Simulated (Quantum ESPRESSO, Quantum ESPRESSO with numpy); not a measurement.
# BeSe: gap against imposed strain, fitted and tested on a withheld row

The database entry behind the starting cell differs from later determinations by our own check (about 1.3 % short), so it need not match the best structure at ambient conditions.

System: BeSe, 1 Be and 1 Se in the cell. From the study “BeSe under uniaxial strain along [110]”.

Method: DFT PBE, scalar-relativistic, plane waves, GBRV ultrasoft pseudopotentials (Quantum ESPRESSO 7.5). Settings shared by all rows: cutoff 45 Ry, 6×6×6 k-mesh. Under compression the gap changes by -91 meV for each per cent of compression (line through 5 points, worst residual 2 meV). Under tension the gap changes by -59 meV for each per cent of tension (line through 5 points, worst residual 1 meV). The strain splits the valence top: the next level lies 79 meV below it at -1 % and 9 meV below it at +1 %. Without spin–orbit coupling, spacings that are not well above its splitting, and the hole masses, are not those of the real crystal. Semilocal functionals usually give gaps that are too small, and light masses that are too light along with them. Spin–orbit coupling is left out, which can shift and split bands of the heavier elements.

Strain along [110] imposed, the two axes across it free; first free axis [1-10], second [001].

The table, with one value held back:

```csv
imposed strain,gap (eV)
-0.02,2.4873
-0.015,2.5351
-0.01,2.5812
-0.005,?
0,2.6687
0.005,2.6411
0.01,2.6115
0.015,2.5813
0.02,2.5505
```

**Question.** Fit the rows given and predict the gap at imposed strain = -0.005.

**Law.** Strain of this kind splits degenerate edges, and another branch bounds the gap on each side of zero, so two straight lines meet in a kink at x = 0, where x is the imposed strain. In symbols, E_g = c0 + c1 min(x, 0) + c2 max(x, 0), with gap in eV.

**Fit.** Least squares on 8 rows gives c0 = 2.67047, c1 = 9.08503 and c2 = -5.96466.

```csv
imposed strain,computed,fit,computed − fit
-0.02,2.4873,2.48877,-0.00147
-0.015,2.5351,2.53419,0.00091
-0.01,2.5812,2.57962,0.00158
0,2.6687,2.67047,-0.00177
0.005,2.6411,2.64065,0.00045
0.01,2.6115,2.61082,0.00068
0.015,2.5813,2.58100,0.00030
0.02,2.5505,2.55118,-0.00068
```

The gap moves by -90.9 meV for each per cent of compression and by -59.6 meV for each per cent of tension.

**Prediction.** At imposed strain = -0.005 the law predicts 2.62504 eV. The computed value is 2.6257 eV, 0.00066 above the prediction (under 0.1 % of it). The row lies between fitted rows, so this is an interpolation. The miss is smaller than the rms residual of the fit, 0.00111.

Wall times in the study that this comes from, which may hold more runs than are used here (Quantum ESPRESSO's pw.x, PBE, BeSe, 2 atoms, cutoff 45 Ry), all on 4 MPI ranks of Arm Neoverse V1, shared host:

| run | k-mesh | dense mesh | runs | wall time |
| --- | --- | --- | --- | --- |
| SCF | 6×6×6 | – | 3 | 2 to 2.6 s each |
| cell relaxation | 6×6×6 | – | 1 | 8.7 s |
| relaxation of atoms | 6×6×6 | – | 17 | 3.9 to 11 s each |
| states at fixed density | 8×8×8 | 8×8×8 | 9 | 9.4 to 9.7 s each |
| bands at fixed density | – | – | 18 | 5.7 to 16 s each |

Each time is that of one step. Some steps read the files of earlier runs, which need not all be listed here.

[Launcher and loader lines and one remark on files are left out of these logs.]

[Logs are printed without paths, hosts, clocks, repeated set-up lines and the standing remarks that a program may print on its own settings, such as how far it seeks lower states.]

[Hosts, paths, dates, database ids (printed as entryN), source tags and the programs' standing remarks are cut or masked in the printed files.]
